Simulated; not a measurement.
## Where Al_H puts its levels in the gap of AlH3 (R-3c)

Charge states of Al_H in AlH3 (R-3c), set against the band edges. Model: a cell of 64 host atoms with 1 H taken out and 1 Al put in.

Calculated with an electronic-structure code; place-levels on r2SCAN runs: charge-transition levels and formation energies with image-charge correction and potential alignment at the atomic sites.

**1. Set-up**

The cell holds 64 atoms: 17 Al and 47 H. Cell: a = 9.364 Å, b = 9.364 Å, c = 9.364 Å, α = 56.5°, β = 56.5°, γ = 56.5°. It derives from AlH3 (space group R-3c). Nearest the centre at fractional (0.375, 0.561, 0.689): Al28 at 0.00 Å, Al25 at 1.71 Å, Al58 at 1.71 Å, H31 at 2.41 Å, H23 at 2.41 Å, H29 at 2.41 Å, H13 at 2.41 Å, H32 at 2.42 Å.

Coordinates:

```xyz
64
Lattice="4.4328 2.5593 7.8409 -4.4328 2.5593 7.8409 0.0000 -5.1186 7.8409" Properties=species:S:1:pos:R:3 pbc="T T T"
Al    0.0000    0.0000    5.8806
Al    0.0000    0.0000    0.0000
H    -0.8260    1.1286    4.9005
H     1.3904    0.1510    4.9005
H     0.5644    1.2796    6.8608
H    -1.3904   -0.1510    6.8608
H     0.8260   -1.1286    6.8608
H    -0.5644   -1.2796    4.9005
Al    0.0000   -2.5593    9.8011
Al    0.0000   -2.5593    3.9204
H    -0.8260   -1.4307    8.8210
H     1.3904   -2.4083    8.8210
H     0.5644   -1.2796   10.7812
H    -1.3904   -2.7103   10.7812
H     0.8260   -3.6879   10.7812
H    -0.5644   -3.8389    8.8210
Al   -2.2164    1.2796    9.8011
Al   -2.2164    1.2796    3.9204
H    -3.0424    2.4083    8.8210
H    -0.8260    1.4307    8.8210
H    -1.6520    2.5593   10.7812
H    -3.6068    1.1286   10.7812
H    -1.3904    0.1510   10.7812
H    -2.7808    0.0000    8.8210
Al   -2.2164   -1.2796   13.7215
Al   -2.2164   -1.2796    7.8409
H    -3.0424   -0.1510   12.7414
Al   -0.8260   -1.1286   12.7414
H    -1.6520    0.0000   14.7016
H    -3.6068   -1.4307   14.7016
H    -1.3904   -2.4083   14.7016
H    -2.7808   -2.5593   12.7414
Al    2.2164    1.2796    9.8011
Al    2.2164    1.2796    3.9204
H     1.3904    2.4083    8.8210
H     3.6068    1.4307    8.8210
H     2.7808    2.5593   10.7812
H     0.8260    1.1286   10.7812
H     3.0424    0.1510   10.7812
H     1.6520    0.0000    8.8210
Al    2.2164   -1.2796   13.7215
Al    2.2164   -1.2796    7.8409
H     1.3904   -0.1510   12.7414
H     3.6068   -1.1286   12.7414
H     2.7808    0.0000   14.7016
H     0.8260   -1.4307   14.7016
H     3.0424   -2.4083   14.7016
H     1.6520   -2.5593   12.7414
Al    0.0000    2.5593   13.7215
Al    0.0000    2.5593    7.8409
H    -0.8260    3.6879   12.7414
H     1.3904    2.7103   12.7414
H     0.5644    3.8389   14.7016
H    -1.3904    2.4083   14.7016
H     0.8260    1.4307   14.7016
H    -0.5644    1.2796   12.7414
Al    0.0000    0.0000   17.6419
Al    0.0000    0.0000   11.7613
H    -0.8260    1.1286   16.6618
H     1.3904    0.1510   16.6618
H     0.5644    1.2796   18.6220
H    -1.3904   -0.1510   18.6220
H     0.8260   -1.1286   18.6220
H    -0.5644   -1.2796   16.6618
```

Known beforehand: the electronic dielectric constant, (4.62, 4.62, 4.82), and the static one, (11.29, 11.29, 13.67), computed on the host (DFPT, PBEsol, on the r2SCAN cell), and a cell off the functional's own equilibrium shifts the ionic part.

The cell's shortest repeat is 8.9 Å.

**2. The runs of each charge state**

Levels follow from differences of total energies between charge states, each relaxed by itself.

Each atom starts 0.05 Å or so off its site in a random direction: a symmetric start keeps its symmetry, and would miss off-centre moves and Jahn–Teller distortions. Forces are taken at the zone centre alone. The cell holds 2 electrons more than the neutral one, with a uniform background that keeps it neutral on the whole.

One of the inputs; charge, spin and start change from state to state.

The input, qm2.relax_smeared/input.yaml:

```yaml
crystal:
  lattice:
    - [2.21641367, 1.27964705, 3.92043063]
    - [-2.21641367, 1.27964705, 3.92043063]
    - [0.0, -2.55929405, 3.92043065]
  atoms:
    - { symbol: Al, position: [0.5, 0.5, 0.5] }
    - { symbol: Al, position: [0.0, 0.0, 0.0] }
    - { symbol: H, position: [0.37732822, 0.75, 0.12267178] }
    - { symbol: H, position: [0.75, 0.12267178, 0.37732822] }
    - { symbol: H, position: [0.87732822, 0.62267178, 0.25] }
    - { symbol: H, position: [0.25, 0.87732822, 0.62267178] }
    - { symbol: H, position: [0.62267178, 0.25, 0.87732822] }
    - { symbol: H, position: [0.12267178, 0.37732822, 0.75] }
  supercell: [2, 2, 2]
  defects: [{ substitution: { at: 27, symbol: Al } }]
total_charge: -2
basis:
  ecutwfc: 500
  xc_grid: 2
hamiltonian:
  xc: r2scan
kpoints:
  mp_grid: { grid: [1, 1, 1] }
scf:
  occupations: { method: fermi_dirac, width: 0.01 }
  max_iter: 100
output:
  forces: true
  charged_corrections:
    epsilon: [4.62, 4.62, 4.82]
    static_epsilon: [11.29, 11.29, 13.67]
relax:
  f_tol: 0.02
  max_steps: 80
  random_displacement: { amplitude: 0.05, seed: 7286 }
checkpoint:
  write: "../qm2.relax_smeared.run"
  compress: false
  write_wavefunctions: true
  write_every: 100000
```

Launch:

```sh
$ dft run input.yaml --threads 2 --pin off --max-ram 3768MiB --backend cpu --events-out ev --progress --plain --runs-dir out
```

Defect states can disperse in a cell of this size, so the energy is taken again at a 2×2×2 shifted mesh, on the relaxed structure.

The run of this state that the levels use, under r2SCAN:

The input, qm2.point/input.yaml:

```yaml
crystal:
  checkpoint: "../qm2.relax_smeared.run"
  host: checkpoint
total_charge: -2
basis:
  ecutwfc: 500
  xc_grid: 2
hamiltonian:
  xc: r2scan
kpoints:
  mp_grid: { grid: [2, 2, 2], shift: [0.5, 0.5, 0.5] }
scf:
  occupations: { method: fermi_dirac, width: 0.01 }
  max_iter: 100
output:
  forces: true
  eigenvalues: true
  charged_corrections:
    epsilon: [4.62, 4.62, 4.82]
    static_epsilon: [11.29, 11.29, 13.67]
    defect_position: [0.375, 0.55869, 0.69131]
  eigenstates: { localisation: true }
  populations: true
  band_densities: [{ bands: [v1, v1] }, { bands: [c1, c1] }]
  write_density: true
  write_potential: true
  volumetric_format: npy
checkpoint:
  read: "../qm2.relax_smeared.run"
  write: "../qm2.point.run"
  compress: false
  write_wavefunctions: false
  write_every: 100000
```

Relaxations under r2SCAN at the zone centre alone; times on 2 threads of Intel Xeon Platinum 8259CL at 2.50GHz (Skylake/Cascade Lake), shared host:

| charge | moment (μB) | occupations | outcome | steps | largest displacement against the far atoms (Å) | time |
| --- | --- | --- | --- | --- | --- | --- |
| −2 | 0 | fixed | not converged | - | - | 1.7 min |
| −2 | 0 | fermi-dirac | converged | 16 | 1.32 | 3 min |
| −1 | 1 | fixed | converged | 14 | 1.57 | 6.1 min |
| 0 | 0 | fixed | converged | 16 | 1.58 | 2.8 min |
| +1 | 1 | fixed | converged | 14 | 1.56 | 6.4 min |
| +2 | 0 | fixed | converged | 15 | 1.54 | 2.6 min |

Single points under r2SCAN at a 2×2×2 shifted mesh; times on 2 threads of Intel Xeon Platinum 8259CL at 2.50GHz (Skylake/Cascade Lake), shared host:

| charge | moment (μB) | occupations | outcome | time |
| --- | --- | --- | --- | --- |
| −2 | 0 | fermi-dirac | converged | 63 s |
| −1 | 1 | fermi-dirac | converged | 3.4 min |
| 0 | 0 | fermi-dirac | converged | 58 s |
| +1 | 1 | fermi-dirac | converged | 2.9 min |
| +2 | 0 | fermi-dirac | converged | 60 s |

Distances (Å) from Al28 to the nearest atoms after relaxation with r2SCAN:

| charge | moment (μB) | 1. | 2. | 3. | 4. | 5. | 6. |
| --- | --- | --- | --- | --- | --- | --- | --- |
| −2 | 0 | H 1.65 | H 1.73 | H 2.28 | Al 2.47 | Al 2.51 | Al 2.52 |
| −1 | 1 | H 1.80 | H 1.82 | H 1.85 | H 1.86 | H 1.91 | Al 2.57 |
| 0 | 0 | H 1.77 | H 1.78 | H 1.78 | H 1.81 | H 1.88 | Al 2.56 |
| +1 | 1 | H 1.76 | H 1.77 | H 1.79 | H 1.82 | H 1.91 | Al 2.57 |
| +2 | 0 | H 1.75 | H 1.76 | H 1.81 | H 1.84 | H 1.94 | Al 2.58 |

**3. Levels against the band edges, r2SCAN**

A charged cell interacts with its images and the background, and its potential has another zero than the host's. place-levels removes the first by a point-charge model, screened by the static dielectric constant since the ions have relaxed around the charge, and the second by comparing potentials at atoms far from the defect.

The host is a run of the defect-free crystal in the same cutoffs, grids and k-points, so that basis and sampling errors cancel in part in the differences. The host is run in a cell of 8 atoms on a matching mesh. Its band edges are searched through the zone by a band path, so the gap is smaller than, or equal to, that on the mesh. Chemical potentials are energies per atom of H (H2 molecule) and Al (fcc), run with the same functional and cutoff.

The input, levels.point.yaml:

```yaml
host:
  run: host.point.run
states: [qm2.point.run, qm1_M1.point.run, q0.point.run, qp1_M1.point.run, qp2.point.run]
geometry_from:
  qm2.point.run: qm2.relax_smeared.run
  qm1_M1.point.run: qm1_M1.relax.run
  q0.point.run: q0.relax.run
  qp1_M1.point.run: qp1_M1.relax.run
  qp2.point.run: qp2.relax.run
  host.point.run: host.relax.run
chemical_potentials:
  H:
    energy: -15.945667
    dataset: "<sha256 of the dataset>"
  Al:
    energy: -540.416008
    dataset: <sha256 of the dataset>
```

Launch:

```sh
$ dft place-levels levels.point.yaml -- --threads 2 --pin off --max-ram 3768MiB
```

Numbers of over 12 decimals in the logs are rounded to 6 here.

What it wrote:

```text
[... repeated set-up lines and file paths are left out, and long positions are rounded to six places ...]
(+2/+1) 3.077 eV above the valence edge (+3.286 eV without the band-filling correction), in the conduction band; not on the lower envelope
(+1/0) 3.039 eV above the valence edge (+3.521 eV without the band-filling correction), 0.000 eV under the conduction edge; not on the lower envelope
(0/-1) 3.186 eV above the valence edge (+4.091 eV without the band-filling correction), in the conduction band
(-1/-2) 3.502 eV above the valence edge (+3.635 eV without the band-filling correction), in the conduction band
(+2/0) 3.058 eV above the valence edge (+3.404 eV without the band-filling correction), in the conduction band: charges between them are lowest nowhere
formation energy of charge +2: -2.440 eV with the Fermi level at the valence edge
formation energy of charge +1: +0.637 eV with the Fermi level at the valence edge
formation energy of charge 0: +3.676 eV with the Fermi level at the valence edge
formation energy of charge -1: +6.862 eV with the Fermi level at the valence edge
formation energy of charge -2: +10.364 eV with the Fermi level at the valence edge
  edges by r2scan, gap 3.039 eV; the host is sampled to repeats of 17.73 Å
  the defect's cells are sampled to repeats of 17.73 Å, like sampling
  charge +2: -9944.9165 eV with its correction of +1.389 eV, at epsilon [11.29, 11.29, 13.67], aligned at sites: +0.2682 eV, mean over 4 atomic sites at or beyond 4.43 Å from the defect at [0.3750, 0.5587, 0.6913], with +0.000000 for the charge's moments and [...]
  charge +1: -9940.7805 eV with its correction of +0.623 eV, at epsilon [11.29, 11.29, 13.67], aligned at sites: +0.4096 eV, mean over 4 atomic sites at or beyond 4.43 Å from the defect at [0.3750, 0.5587, 0.6913], with +0.000000 for the charge's moments and [...]
  charge 0: +0.000 eV for its dipole among its images, +0.235 omitted
  charge -1: -9931.4685 eV with its correction of -0.416 eV, at epsilon [11.29, 11.29, 13.67], aligned at sites: +0.6291 eV, mean over 4 atomic sites at or beyond 4.43 Å from the defect at [0.3750, 0.5587, 0.6913], with +0.000000 for the charge's moments and [...]
  states[1] (qm1_M1.point.run): levels filled in part (TS 0.003 eV): its energy is of no whole electron's
  charge -2: -9926.9838 eV with its correction of -0.506 eV, at epsilon [11.29, 11.29, 13.67], aligned at sites: +0.6789 eV, mean over 4 atomic sites at or beyond 4.43 Å from the defect at [0.3750, 0.5587, 0.6913], with +0.000000 for the charge's moments and [...]
  states[0] (qm2.point.run): levels filled in part (TS 0.007 eV): its energy is of no whole electron's
  of states[4] (qp2.point.run): how wide its charge is, is not read beside other atoms or cores, and a band state would take no correction. [...]
  of states[3] (qp1_M1.point.run): how wide its charge is, is not read beside other atoms or cores, and a band state would take no correction. [...]
  of states[2] (q0.point.run): a band-filling correction moves a carrier to the host's band edge, which changes its energy by -0.691 eV; [...]
  of states[1] (qm1_M1.point.run): how wide its charge is, is not read beside other atoms or cores, and a band state would take no correction. [...]
  of states[0] (qm2.point.run): how wide its charge is, is not read beside other atoms or cores, and a band state would take no correction. [...]
```

The job ended after 0.66 s (2 threads of Intel Xeon Platinum 8259CL at 2.50GHz (Skylake/Cascade Lake), shared host).

Levels between the charges placed, in eV above the valence top:

|  | gap (eV) | (+2/+1) | (+1/0) | (0/−1) | (−1/−2) |
| --- | --- | --- | --- | --- | --- |
| r2SCAN | 3.04 | 3.08 | 3.04 | 3.19 | 3.50 |

Corrections by state:

| charge | moment (μB) | image terms and alignment (eV) | band filling (eV) | ε used | over the lowest of its charge, as the program ranks them, band filling apart (eV) |
| --- | --- | --- | --- | --- | --- |
| +2 | 0.0 | 1.389 | - | principal values (11.29, 11.29, 13.67) | 0.000 |
| +1 | 1.0 | 0.623 | -0.209 | principal values (11.29, 11.29, 13.67) | 0.000 |
| 0 | 0.0 | 0.000 | -0.691 | - | 0.000 |
| −1 | 1.0 | -0.416 | -1.597 | principal values (11.29, 11.29, 13.67) | 0.000 |
| −2 | 0.0 | -0.506 | -1.730 | principal values (11.29, 11.29, 13.67) | 0.000 |

From the program's caveats on the states, each cut to its opening words:

- charge +2, +1 (1 μB), −1 (1 μB), −2: how wide its charge is, is not read beside other atoms or cores, and a band state would take no correction
- charge +2, +1 (1 μB), 0, −1 (1 μB), −2: its alignment with the host at atomic sites is doubtful: the cell is too small to show whether the defect's potential has decayed: take a larger one
- charge +2, +1 (1 μB): its alignment with the host at atomic sites is doubtful: the bonds of the host's hydrogens, which are not read, differ in the charged cell from the host's by [...]
- charge +2: the host's ions (past the first shell or, of a walk that freed a part, those that it held) aren't shown at rest: they stand up to 0.269 Å off their sites, 0.42 [...]
- charge +2: its sublattices stand up to 0.0367 Å off the host's, which by the two runs' forces adds about +0.07 eV to its energy against the host's, and moves the band [...]
- charge +1 (1 μB): a band-filling correction moves a carrier to the host's band edge, which changes its energy by -0.209 eV
- charge +1 (1 μB): the host's ions (past the first shell or, of a walk that freed a part, those that it held) aren't shown at rest: they stand up to 0.296 Å off their sites, 0.84 [...]
- charge +1 (1 μB): the far atoms show a dipole or second moment of the defect's charge, for which the correction takes or leaves out 0.142 eV: further moments aren't read, and [...]
- charge +1 (1 μB): its sublattices stand up to 0.0304 Å off the host's, which by the two runs' forces adds about +0.04 eV to its energy against the host's, and moves the band [...]
- charge +1 (1 μB): its moments are held at its close (magnetization.spin_locking), by a field of 0.119 eV a Bohr magneton, and its energy and levels are of the state that this [...]
- charge +1 (1 μB), −1 (1 μB): flagged: stability check not made
- charge 0: a band-filling correction moves a carrier to the host's band edge, which changes its energy by -0.691 eV
- charge 0: the far atoms show a dipole or second moment of the defect's charge, for which the correction takes or leaves out 0.235 eV: further moments aren't read, and [...]
- charge 0: its sublattices stand up to 0.0295 Å off the host's, which by the two runs' forces adds about +0.02 eV to its energy against the host's, and moves the band [...]

The host's formation energy from the elements is -0.067 eV per atom; it sets how far the chemical potentials can move.

Formation energies (eV), Al-rich (Δμ(Al) = 0.00 eV, Δμ(H) = -0.09 eV):

| charge | Fermi level at the valence top | at the conduction bottom |
| --- | --- | --- |
| +2 | -2.53 | 3.55 |
| +1 | 0.55 | 3.59 |
| 0 | 3.59 | 3.59 |
| −1 | 6.77 | 3.73 |
| −2 | 10.28 | 4.20 |

Formation energies (eV), H-rich (Δμ(H) = 0.00 eV, Δμ(Al) = -0.27 eV):

| charge | Fermi level at the valence top | at the conduction bottom |
| --- | --- | --- |
| +2 | -2.17 | 3.90 |
| +1 | 0.90 | 3.94 |
| 0 | 3.94 | 3.94 |
| −1 | 7.13 | 4.09 |
| −2 | 10.63 | 4.55 |

**4. What a wrong or other choice does**

The levels are placed again with one choice changed, to see how much they rest on it.

levels.try0.yaml is levels.point.yaml with these lines changed:

```diff
+epsilon: 1.0001
+static_epsilon: 1.0001
```

Launch:

```sh
$ dft place-levels levels.try0.yaml -- --threads 2 --pin off --max-ram 3768MiB
```

What it wrote:

```text
(+2/+1) 0.096 eV beneath the valence edge (-1.156 eV without the band-filling correction), in the valence band
(+1/0) 2.040 eV above the valence edge, 0.999 eV under the conduction edge
[...]
formation energy of charge +2: +2.424 eV with the Fermi level at the valence edge
formation energy of charge +1: +2.328 eV with the Fermi level at the valence edge
formation energy of charge 0: +4.368 eV with the Fermi level at the valence edge
formation energy of charge -1: +7.603 eV with the Fermi level at the valence edge
formation energy of charge -2: +10.642 eV with the Fermi level at the valence edge
  edges by r2scan, gap 3.039 eV; the host is sampled to repeats of 17.73 Å
[... the lines on each state left out ...]
```

Elapsed: 0.67 s, on 2 threads of Intel Xeon Platinum 8259CL at 2.50GHz (Skylake/Cascade Lake), shared host.

The change: no screening of the image charge.

Levels in eV above the valence top; the changed ones are not the defect's:

|  | gap (eV) | (+2/+1) | (+1/0) | (0/−1) | (−1/−2) |
| --- | --- | --- | --- | --- | --- |
| changed | 3.04 | -0.10 | 2.04 | 3.23 | 3.04 |
| as set up | 3.04 | 3.08 | 3.04 | 3.19 | 3.50 |

The largest shift is 3.17 eV, band-filling terms included.

**5. A changed set-up**

In this try the input is made faulty on purpose, to show what that does.

Another version of the file is tried.

levels.try1.yaml is levels.point.yaml with these lines changed:

```diff
-  run: host.point.run
+  run: qm2.point.run
```

Launch:

```sh
$ dft place-levels levels.try1.yaml -- --threads 2 --pin off --max-ram 3768MiB
```

What it wrote:

```text
Error: geometry_from (host.point.run): no state or end of a change is of that run, nor, for geometry_from, the host
```

Run time: 0.02 s. Hardware: 2 threads of Intel Xeon Platinum 8259CL at 2.50GHz (Skylake/Cascade Lake), shared host.

The change: a defect cell named as host.

No levels were formed: the file was rejected.

**6. What came out**

| Quantity | Value |
| --- | --- |
| gap of the host | 3.04 eV (r2SCAN) |
| level (plus 2/plus 1) | 3.08 eV above the valence top, past the conduction bottom, not a change between lowest states (3.29 eV above the valence top without the band-filling term) |
| level (plus 1/0) | 3.04 eV above the valence top, at the conduction bottom, not a change between lowest states (3.52 eV above the valence top without the band-filling term) |
| level (0/minus 1) | 3.19 eV above the valence top, past the conduction bottom (4.09 eV above the valence top without the band-filling term) |
| level (minus 1/minus 2) | 3.50 eV above the valence top, past the conduction bottom (3.63 eV above the valence top without the band-filling term) |
| lowest of the charges placed, just above the valence top (0.02 eV) | +2 |
| lowest of the charges placed, just below the conduction bottom (0.02 eV) | +2 |
| lowest formation energy at mid-gap of the charges run, Al-rich | 0.51 eV |
| lowest formation energy at mid-gap of the charges run, H-rich | 0.87 eV |

What this shows: Of the charges placed (−2, −1, 0, +1 and +2), +2 is the lowest from 0.02 eV above the valence top to 0.02 eV below the conduction bottom, a gap of 3.04 eV. Charges above +2 were not placed, so these runs say nothing of levels that involve them. States placed: +2 at 0 μB; +1 at 1 μB; 0 at 0 μB; −1 at 1 μB; −2 at 0 μB. Other spin states or structures, where not listed, weren't placed. The program finds carriers beyond a band edge of the host and adds a band-filling term at charge −2 (-1.73 eV), −1 (-1.60 eV), 0 (-0.69 eV) and +1 (-0.21 eV); steps to such a charge show no bound level, and a defect level inside a band would be read the same way. At charge −2, −1, 0, +1 and +2 the atom put in ends up to 1.6 Å from its starting place, so the name tells the start alone and the levels can join different sites. The program doubts the alignment of potentials for at least one state, a sign that the cell is small. Keep in mind: the images are only 8.9 Å apart; r2SCAN makes the gap too small and tends to spread out bound carriers; force components of up to 0.30 eV/Å remain in a run at the final settings.

[Logs are printed without paths, hosts, clocks, repeated set-up lines and the standing remarks that a program may print on its own settings, such as how far it seeks lower states.]

[Hosts, paths, dates, database ids (printed as entryN), source tags and the programs' standing remarks are cut or masked in the printed files.]

[Where a table of states has a column of steps, it counts the stored structures, which are thinned; the runs took as many ionic steps or more.]

[A defect's name tells the site on which it was built; relaxed atoms can leave that site.]

[For some hosts the program warned that the k-mesh of the response run may be too coarse for force constants and the static dielectric constant; such warnings are not shown here.]
